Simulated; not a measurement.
Computed results, one entry a study.

```
TbCuSe2: relaxation and first checks
1.0
     4.01483    0.00000    0.00000
    -2.00741    3.47694    0.00000
     0.00000    0.00000    6.37812
Tb Cu Se
1 1 2
Direct
  0.00000 0.00000 0.80297
  0.66667 0.33333 0.18731
  0.33333 0.66667 0.07615
  0.66667 0.33333 0.55957
# method: DFT PBEsol+U+D4, scalar-relativistic, plane waves, PAW
# program: unnamed code
# settings of one run: cutoff 420 eV, 12×12×8 k-mesh, Gaussian occupations, smearing width 0.1 eV, collinear spin, U eff Cu: 4.0, Tb: 6.0 eV, Hubbard terms Cu d U_eff 4 eV; Tb f U_eff 6 eV, starting moments 6.36 0 0 0 μB
# cost: 3 runs, 13 min in all on 2 threads of Intel Xeon Platinum 8488C (Sapphire Rapids), shared host (the runs of this entry)
# notes: In doubt: a part-filled 4f shell, where there is one, can sit in one of many states, so energies may not be the lowest and differences between runs may mislead; derivatives with an open 4f shell can jump between states, which bears on forces and vibrations. The run is spin-polarised, with a total moment of 5.92 μB a cell (absolute 5.95). The program’s warnings: filled band counts differ across k points and structure snapped to symmetry.
# volume per atom: 22.3 Å³
# gap on the k-mesh of the ground state: 0 eV
```

[Launcher and loader lines and one remark on files are left out of these logs.]

[Logs are printed without paths, hosts, clocks, repeated set-up lines and the standing remarks that a program may print on its own settings, such as how far it seeks lower states.]

[Hosts, paths, dates, database ids (printed as entryN), source tags and the programs' standing remarks are cut or masked in the printed files.]
